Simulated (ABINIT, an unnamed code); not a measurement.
**Be3N2 (P6_3/mmc): one start, several treatments of the self-energy**

Aim: compare treatments of exchange, screening and correlation for the gap of Be3N2 (P6_3/mmc).

Calculated with ABINIT 10.8.3; PBEsol and many-body steps on it, plane waves.

## 1. Set-up

It takes space group P6_3/mmc (No. 194, hexagonal). The conventional cell has a = 2.842 Å, b = 2.842 Å, c = 9.747 Å, α = 90.00°, β = 90.00°, γ = 120.00°. Nearest to Be lie 4 N at 1.67 to 1.81 Å. Be has 3 N at 1.64 Å nearest. Nearest to N lie 6 Be at 1.81 Å. N has 5 Be at 1.64 to 1.67 Å nearest. Farther neighbours and most contacts between anions are not listed.

The cell and positions are those that the Materials Project relaxed with its own functionals (PBE, PBE+U or r2SCAN), kept fixed.

## 2. Empty states on the mesh, 3×3×1 mesh, 247 bands

This step: ABINIT 10.8.3; DFT, PBEsol, plane waves, norm-conserving pseudopotentials.

The sums over transitions need many empty states on a uniform mesh; this step solves for them.

Contents of run.abi:

```
acell 3*1.0 Angstrom
rprim 
  2.841679226310 0.000000000023 0.000000000000
  -1.420839613175 2.460966399380 0.000000000000
  0.000000000000 0.000000000000 9.746841010000
ntypat 2
znucl 4 7
natom 10
typat 1 1 1 1 1 1 2 2 2 2
xred 
  0.333333333333 0.666666666667 0.078485970000
  0.666666666667 0.333333333333 0.578485970000
  0.666666666667 0.333333333333 0.921514030000
  0.333333333333 0.666666666667 0.421514030000
  0.000000000000 0.000000000000 0.250000000000
  0.000000000000 0.000000000000 0.750000000000
  0.000000000000 0.000000000000 0.000000000000
  0.000000000000 0.000000000000 0.500000000000
  0.333333333333 0.666666666667 0.250000000000
  0.666666666667 0.333333333333 0.750000000000
pp_dirpath "pseudos"
pseudos "Be.upf, N.upf"
ecut 38
ngkpt 3 3 1
nshiftk 1
shiftk 0 0 0
kptopt 1
chksymbreak 0
iscf -2
irdden 1
istwfk *1
nband 247
nbdbuf 22
tolwfr 1e-09
nstep 60
prtvol 0
indata_prefix "in"
outdata_prefix "out"
tmpdata_prefix "tmp"
```

Launch:

```
OMP_NUM_THREADS=1 mpirun -n 4 abinit run.abi > log
```

Numbers of over 12 decimals in the logs are rounded to 6 here.

The program printed:

```text
.Version 10.8.3 of ABINIT. v10.8.2 released Aug 2026.

 Symmetries : space group P6_3/m m c (#194); Bravais hP (primitive hexag.)
[... echo of the input left out ...]
== DATASET  1 ==================================================================
-   mpi_nproc: 4, omp_nthreads: 1 (-1 if OMP is not activated)
-    --> not optimal distribution: autoparal keyword recommended in input file <--

--- !DatasetInfo
iteration_state: {dtset: 1, }
dimensions: {natom: 10, nkpt: 3, mband: 247, nsppol: 1, nspinor: 1, nspden: 1, mpw: 5169, }
cutoff_energies: {ecut:  38.0, pawecutdg:  -1.0, }
[...]
4.08115    4.10535    4.10535    4.11637    4.13646    4.13646    4.15431    4.15431
   4.18794    4.18794    4.21944    4.23318    4.23318    4.27045    4.27054    4.28392
   4.28410    4.28899    4.29836    4.29846    4.30062    4.30286    4.34596
 prteigrs : prtvol=0 or 1, do not print more k-points.

== END DATASET(S) ==============================================================
================================================================================

 -outvars: echo values of variables after computation  --------
            nband         247
             nkpt           3
          spgroup         194
 [... the other variables as echoed above ...]

 Calculation completed.
```

Run time: 100 s. Hardware: 4 MPI ranks of Intel Xeon Platinum 8375C at 2.90GHz (Ice Lake), shared host; peak memory 0.43 GiB; 6.4 min of CPU time.

Numbers from this step:

```
gap                                                           : 4.575 eV
k of the valence top                                          : 0, 0, 0
k of the conduction bottom                                    : 0.3333, 0, 0
least direct gap                                              : 5.649 eV
k points computed                                             : 3
lowest point of the top converged band, above the valence top : 105.3404 eV
```

On this mesh the gap is 4.575 eV.

The density comes from a self-consistent run that is not shown.

## 3. Screening, 3×3×1 mesh, 104 bands, screening to 141.5 eV

The RPA dielectric matrix is built and inverted for each q.

This step: RPA screening on PBEsol, plane waves, norm-conserving pseudopotentials.

run.abi: that of step 2 with these lines changed.

```diff
@@ -28,10 +28,11 @@
 chksymbreak 0
-iscf -2
-irdden 1
 istwfk *1
-nband 247
-nbdbuf 22
-tolwfr 1e-09
-nstep 60
-prtvol 0
+occopt 1
+irdwfk 1
+optdriver 3
+nband 104
+ecuteps 5.2
+inclvkb 2
+awtr 1
+symchi 1
 indata_prefix "in"
```

The program printed:

```text
.Version 10.8.3 of ABINIT. v10.8.2 released Aug 2026.

 Symmetries : space group P6_3/m m c (#194); Bravais hP (primitive hexag.)
[... echo of the input left out ...]
== DATASET  1 ==================================================================
-   mpi_nproc: 4, omp_nthreads: 1 (-1 if OMP is not activated)

--- !DatasetInfo
iteration_state: {dtset: 1, }
dimensions: {natom: 10, nkpt: 3, mband: 104, nsppol: 1, nspinor: 1, nspden: 1, mpw: 5169, }
cutoff_energies: {ecut:  38.0, pawecutdg:  -1.0, }
electrons: {nelect:   4.40000000E+01, charge:   0.00000000E+00, occopt:   1.00000000E+00, tsmear:   1.00000000E-02, }

 SCREENING: Calculation of the susceptibility and dielectric matrices

 Based on a program developped by R.W. Godby, V. Olevano, G. Onida, and L. Reining.
 Incorporated in ABINIT by V. Olevano, G.-M. Rignanese, and M. Torrent.
.Using double precision arithmetic ; gwpc =  8

[... cell and pseudopotentials left out ...]
--------------------------------------------------------------------------------

 ==== K-mesh for the wavefunctions ====
 Number of points in the irreducible wedge :     3
[... list of points left out ...]
 Together with 24 symmetry operations and time-reversal symmetry
 yields     9 points in the full Brillouin Zone.

 ==== Q-mesh for the screening function ====
 Number of points in the irreducible wedge :     3
[... list of points left out ...]
 Together with 24 symmetry operations and time-reversal symmetry
 yields     9 points in the full Brillouin Zone.

 setmesh: FFT mesh size selected  =    18x   18x   72
          total number of points  =        23328

 vcoul_init : cutoff-mode = AUXILIARY_FUNCTION
 q-points for optical limit:   1
     1)      0.000010    0.000020    0.000030

- screening: taking advantage of time-reversal symmetry
- Maximum band index for partially occupied states nbvw = 22
- Remaining bands to be divided among processors   nbcw = 82
- Number of bands treated by each node ~20

 Number of electrons calculated from density =   44.0000; Expected =   44.0000
 average of density, n =  0.095656
 r_s =    1.3564
 omega_plasma =   29.8340 [eV]

 calculating chi0 at frequencies [eV] :
  1    0.000000E+00    0.000000E+00
  2    0.000000E+00    2.983399E+01

--------------------------------------------------------------------------------
  q-point number  1        q = ( 0.000000, 0.000000, 0.000000) [r.l.u.]
--------------------------------------------------------------------------------
[... chi0 elements left out ...]
 For q-point:  0.000010 0.000020 0.000030
  dielectric constant =   5.1131
  dielectric constant without local fields =   5.5492

  Average fulfillment of the sum rule on Im[epsilon] for q-point    1 :     65.96  [%]
[... wings left out ...]
  q-point number  2        q = ( 0.333333, 0.000000, 0.000000) [r.l.u.]
--------------------------------------------------------------------------------
[... chi0 elements left out ...]
  Average fulfillment of the sum rule on Im[epsilon] for q-point    2 :     63.01  [%]

 [... 1 further q-points ...]
```

Run time: 18 s. Hardware: 4 MPI ranks; peak memory 0.66 GiB; 72 s of CPU time.

Numbers from this step:

```yaml
eps_infinity_with_local_fields_on_this_mesh_along_the_program_s_q_direction: 5.113
the_same_without_local_fields: 5.549
plasma_frequency: 29.83 eV
plane_waves_in_the_screening_matrix: 265
```

Local fields lower ε∞ by 8 %. On a Γ-centred mesh this coarse the value itself is usually too large, while a short band sum pulls it down.

## 4. G0W0, Godby-Needs plasmon pole

The self-energy is evaluated for the states that the input lists, and the levels follow from it, in one-shot runs by the linearised quasiparticle equation.

This step: G0W0 on PBEsol, plane waves, norm-conserving pseudopotentials.

run.abi: that of step 3 with these lines changed.

```diff
@@ -31,8 +31,17 @@
 irdwfk 1
-optdriver 3
+optdriver 4
 nband 104
+gwcalctyp 0
+ecutsigx 38
+symsigma 1
+nkptgw 2
+kptgw 
+  0.0000000000 0.0000000000 0.0000000000
+  0.3333333333 0.0000000000 0.0000000000
+bdgw 
+  21 24
+  21 24
 ecuteps 5.2
-inclvkb 2
-awtr 1
-symchi 1
+irdscr 1
+ppmodel 1
 indata_prefix "in"
```

The program printed:

```text
.Version 10.8.3 of ABINIT. v10.8.2 released Aug 2026.

 Symmetries : space group P6_3/m m c (#194); Bravais hP (primitive hexag.)
[... echo of the input left out ...]
== DATASET  1 ==================================================================
-   mpi_nproc: 4, omp_nthreads: 1 (-1 if OMP is not activated)

--- !DatasetInfo
iteration_state: {dtset: 1, }
dimensions: {natom: 10, nkpt: 3, mband: 104, nsppol: 1, nspinor: 1, nspden: 1, mpw: 5169, }
cutoff_energies: {ecut:  38.0, pawecutdg:  -1.0, }
electrons: {nelect:   4.40000000E+01, charge:   0.00000000E+00, occopt:   1.00000000E+00, tsmear:   1.00000000E-02, }

 SIGMA: Calculation of the GW corrections

 Based on a program developped by R.W. Godby, V. Olevano, G. Onida, and L. Reining.
 Incorporated in ABINIT by V. Olevano, G.-M. Rignanese, and M. Torrent.
.Using double precision arithmetic ; gwpc =  8

[... cell and pseudopotentials left out ...]
--------------------------------------------------------------------------------

 ==== K-mesh for the wavefunctions ====
 Number of points in the irreducible wedge :     3
[... list of points left out ...]
 Together with 24 symmetry operations and time-reversal symmetry
 yields     9 points in the full Brillouin Zone.

 ==== Q-mesh for screening function ====
 Number of points in the irreducible wedge :     3
[... list of points left out ...]
 Together with 24 symmetry operations and time-reversal symmetry
 yields     9 points in the full Brillouin Zone.

 vcoul_init : cutoff-mode = AUXILIARY_FUNCTION
 q-points for optical limit:   1
     1)      0.000010    0.000020    0.000030
 setmesh: FFT mesh size selected  =    25x   25x  108
          total number of points  =        67500

 Number of electrons calculated from density =   44.0000; Expected =   44.0000
 average of density, n =  0.095656
 r_s =    1.3564
 omega_plasma =   29.8340 [eV]

 === KS Band Gaps ===
  >>>> For spin  1
   Minimum direct gap =   5.6488 [eV], located at k-point      :   0.3333  0.0000  0.0000
   Fundamental gap    =   4.5748 [eV], Top of valence bands at :   0.0000  0.0000  0.0000
                                       Bottom of conduction at :   0.3333  0.0000  0.0000
 SIGMA fundamental parameters:
 PLASMON POLE MODEL  1
 number of plane-waves for SigmaX                 5169
 number of plane-waves for SigmaC and W            265
 number of plane-waves for wavefunctions          5169
 number of bands                                   104
 number of independent spin polarizations            1
 number of spinorial components                      1
 number of k-points in IBZ                           3
 number of q-points in IBZ                           3
 number of symmetry operations                      24
 number of k-points in BZ                            9
 number of q-points in BZ                            9
 number of frequencies for dSigma/dE                 9
 frequency step for dSigma/dE [eV]                0.25
 number of omega for Sigma on real axis              0
 max omega for Sigma on real axis  [eV]           0.00
 zcut for avoiding poles [eV]                     0.10

 EPSILON^-1 parameters (SCR file):
 dimension of the eps^-1 matrix on file            265
 dimension of the eps^-1 matrix used               265
 number of plane-waves for wavefunctions          5169
 number of bands                                   104
 number of q-points in IBZ                           3
 number of frequencies                               2
 number of real frequencies                          1
 number of imag frequencies                          1

 matrix elements of self-energy operator (all in [eV])

 Perturbative Calculation

--- !SelfEnergy_ee
iteration_state: {dtset: 1, }
kpoint     : [   0.000,    0.000,    0.000, ]
spin       : 1
KS_gap     :    6.089
QP_gap     :    7.649
Delta_QP_KS:    1.560
data: !SigmaeeData |
     Band     E0 <VxcDFT>   SigX SigC(E0)      Z dSigC/dE  Sig(E)    E-E0       E
       21   5.713 -17.596 -21.913   3.785   0.807  -0.239 -18.025  -0.429   5.285
       22   5.713 -17.596 -21.913   3.785   0.807  -0.239 -18.025  -0.429   5.285
       23  11.803 -13.756  -7.988  -4.393   0.822  -0.216 -12.625   1.131  12.934
       24  12.792 -14.083  -7.729  -4.701   0.818  -0.222 -12.731   1.352  14.144

--- !SelfEnergy_ee
iteration_state: {dtset: 1, }
kpoint     : [   0.333,    0.000,    0.000, ]
spin       : 1
KS_gap     :    5.649
QP_gap     :    7.273
Delta_QP_KS:    1.624
data: !SigmaeeData |
     Band     E0 <VxcDFT>   SigX SigC(E0)      Z dSigC/dE  Sig(E)    E-E0       E
       21   4.383 -16.476 -20.583   3.529   0.806  -0.240 -16.942  -0.466   3.917
       22   4.639 -16.964 -21.515   3.873   0.806  -0.241 -17.510  -0.546   4.093
       23  10.288 -11.928  -6.601  -4.040   0.838  -0.194 -10.850   1.078  11.366
       24  11.621 -12.067  -6.489  -4.193   0.836  -0.196 -10.909   1.158  12.780

== END DATASET(S) ==============================================================
================================================================================

 -outvars: echo values of variables after computation  --------
           etotal      0.0000000000E+00
            nband         104
             nkpt           3
          spgroup         194
 [... the other variables as echoed above ...]

 Calculation completed.
```

It took 10 s on 4 MPI ranks; peak memory 0.58 GiB.

Numbers from this step:

```
G0W0 gap on the points computed              : 6.081 eV
starting gap on the mesh                     : 4.575 eV
k of the valence top                         : 0, 0, 0
k of the conduction bottom                   : 0.3333, 0, 0
Z at the valence top                         : 0.807
Z at the conduction bottom                   : 0.838
least direct G0W0 gap on the computed points : 7.273 eV
```

The gap on the mesh goes from 4.58 eV to 6.08 eV, a correction of +1.51 eV.

## 5. G0W0, von der Linden-Horsch plasmon pole

run.abi: that of step 4 with these lines changed.

```diff
@@ -45,3 +45,3 @@
 irdscr 1
-ppmodel 1
+ppmodel 3
 indata_prefix "in"
```

The program printed:

```text
.Version 10.8.3 of ABINIT. v10.8.2 released Aug 2026.

 Symmetries : space group P6_3/m m c (#194); Bravais hP (primitive hexag.)
[... echo of the input left out ...]
== DATASET  1 ==================================================================
-   mpi_nproc: 4, omp_nthreads: 1 (-1 if OMP is not activated)

--- !DatasetInfo
iteration_state: {dtset: 1, }
dimensions: {natom: 10, nkpt: 3, mband: 104, nsppol: 1, nspinor: 1, nspden: 1, mpw: 5169, }
cutoff_energies: {ecut:  38.0, pawecutdg:  -1.0, }
electrons: {nelect:   4.40000000E+01, charge:   0.00000000E+00, occopt:   1.00000000E+00, tsmear:   1.00000000E-02, }

 SIGMA: Calculation of the GW corrections

 Based on a program developped by R.W. Godby, V. Olevano, G. Onida, and L. Reining.
 Incorporated in ABINIT by V. Olevano, G.-M. Rignanese, and M. Torrent.
.Using double precision arithmetic ; gwpc =  8

[... cell and pseudopotentials left out ...]
--------------------------------------------------------------------------------

 ==== K-mesh for the wavefunctions ====
 Number of points in the irreducible wedge :     3
[... list of points left out ...]
 Together with 24 symmetry operations and time-reversal symmetry
 yields     9 points in the full Brillouin Zone.

 ==== Q-mesh for screening function ====
 Number of points in the irreducible wedge :     3
[... list of points left out ...]
 Together with 24 symmetry operations and time-reversal symmetry
 yields     9 points in the full Brillouin Zone.

 vcoul_init : cutoff-mode = AUXILIARY_FUNCTION
 q-points for optical limit:   1
     1)      0.000010    0.000020    0.000030
 setmesh: FFT mesh size selected  =    25x   25x  108
          total number of points  =        67500

 Number of electrons calculated from density =   44.0000; Expected =   44.0000
[...]
number of omega for Sigma on real axis              0
 max omega for Sigma on real axis  [eV]           0.00
 zcut for avoiding poles [eV]                     0.10

 EPSILON^-1 parameters (SCR file):
 dimension of the eps^-1 matrix on file            265
 dimension of the eps^-1 matrix used               265
 number of plane-waves for wavefunctions          5169
 number of bands                                   104
 number of q-points in IBZ                           3
 number of frequencies                               2
 number of real frequencies                          1
 number of imag frequencies                          1

 matrix elements of self-energy operator (all in [eV])

 Perturbative Calculation

--- !SelfEnergy_ee
iteration_state: {dtset: 1, }
kpoint     : [   0.000,    0.000,    0.000, ]
spin       : 1
KS_gap     :    6.089
QP_gap     :    7.723
Delta_QP_KS:    1.634
data: !SigmaeeData |
     Band     E0 <VxcDFT>   SigX SigC(E0)      Z dSigC/dE  Sig(E)    E-E0       E
       21   5.713 -17.596 -21.913   3.628   0.850  -0.177 -18.182  -0.585   5.128
       22   5.713 -17.596 -21.913   3.628   0.850  -0.177 -18.182  -0.585   5.128
       23  11.803 -13.756  -7.988  -4.555   0.865  -0.157 -12.707   1.049  12.852
[...]
--- !SelfEnergy_ee
iteration_state: {dtset: 1, }
kpoint     : [   0.333,    0.000,    0.000, ]
spin       : 1
KS_gap     :    5.649
QP_gap     :    7.292
Delta_QP_KS:    1.643
data: !SigmaeeData |
     Band     E0 <VxcDFT>   SigX SigC(E0)      Z dSigC/dE  Sig(E)    E-E0       E
[...]
23  10.288 -11.928  -6.601  -4.308   0.875  -0.142 -11.037   0.892  11.180
       24  11.621 -12.067  -6.489  -4.439   0.875  -0.143 -11.070   0.997  12.618

== END DATASET(S) ==============================================================
================================================================================

 -outvars: echo values of variables after computation  --------
           etotal      0.0000000000E+00
            nband         104
             nkpt           3
          spgroup         194
 [... the other variables as echoed above ...]

 Calculation completed.
```

Elapsed: 7 s, on 4 MPI ranks; peak memory 0.57 GiB; 27 s of CPU time.

Numbers from this step:

- G0W0 gap on the points computed: 6.052 eV
- starting gap on the mesh: 4.575 eV
- k of the valence top: 0, 0, 0
- k of the conduction bottom: 0.3333, 0, 0
- Z at the valence top: 0.85
- Z at the conduction bottom: 0.875
- least direct G0W0 gap on the computed points: 7.292 eV

Against G0W0 in ABINIT (3×3×1 mesh, 104 bands, screening to 141.5 eV, Godby-Needs plasmon pole), the gap moves by −0.029 eV.

## 6. G0W0, Engel-Farid plasmon pole

run.abi: that of step 5 with these lines changed.

```diff
@@ -45,3 +45,3 @@
 irdscr 1
-ppmodel 3
+ppmodel 4
 indata_prefix "in"
```

The program printed:

```text
.Version 10.8.3 of ABINIT. v10.8.2 released Aug 2026.

 Symmetries : space group P6_3/m m c (#194); Bravais hP (primitive hexag.)
[... echo of the input left out ...]
== DATASET  1 ==================================================================
-   mpi_nproc: 4, omp_nthreads: 1 (-1 if OMP is not activated)

--- !DatasetInfo
iteration_state: {dtset: 1, }
dimensions: {natom: 10, nkpt: 3, mband: 104, nsppol: 1, nspinor: 1, nspden: 1, mpw: 5169, }
cutoff_energies: {ecut:  38.0, pawecutdg:  -1.0, }
[...]
Band     E0 <VxcDFT>   SigX SigC(E0)      Z dSigC/dE  Sig(E)    E-E0       E
[...]
23  10.288 -11.928  -6.601  -4.176   0.852  -0.173 -10.948   0.981  11.269
       24  11.621 -12.067  -6.489  -4.315   0.851  -0.175 -10.992   1.075  12.697

== END DATASET(S) ==============================================================
================================================================================

 -outvars: echo values of variables after computation  --------
           etotal      0.0000000000E+00
            nband         104
             nkpt           3
          spgroup         194
 [... the other variables as echoed above ...]

 Calculation completed.
```

Elapsed: 7.6 s, on 4 MPI ranks; peak memory 0.58 GiB; 30 s of CPU time.

Numbers from this step:

| Quantity | Value |
| --- | --- |
| G0W0 gap on the points computed | 6.089 eV |
| starting gap on the mesh | 4.575 eV |
| k of the valence top | 0, 0, 0 |
| k of the conduction bottom | 0.3333, 0, 0 |
| least direct G0W0 gap on the computed points | 7.307 eV |

Against G0W0 in ABINIT (3×3×1 mesh, 104 bands, screening to 141.5 eV, Godby-Needs plasmon pole), the gap moves by +0.008 eV.

[end of part 1 of 2]

[Paths, hosts, dates, memory and timing lines, banners, echoed tables and standing remarks are left out of the program output.]

[Logs are printed without paths, hosts, clocks, repeated set-up lines and the standing remarks that a program may print on its own settings, such as how far it seeks lower states.]

[Runs of the session that timed out or met a known fault of the program may be left out.]

[Hosts, paths, dates, database ids (printed as entryN), source tags and the programs' standing remarks are cut or masked in the printed files.]

[G0W0 gaps are taken among the corrected bands and points alone; a level outside them can change the order at an edge.]

[Where the unnamed code stands beside ABINIT at settings called matched, ABINIT's density can come from a denser mesh and the files from another edition; pairs whose starting gaps differed by over 0.03 eV were left out, so agreement reads better than it is.]
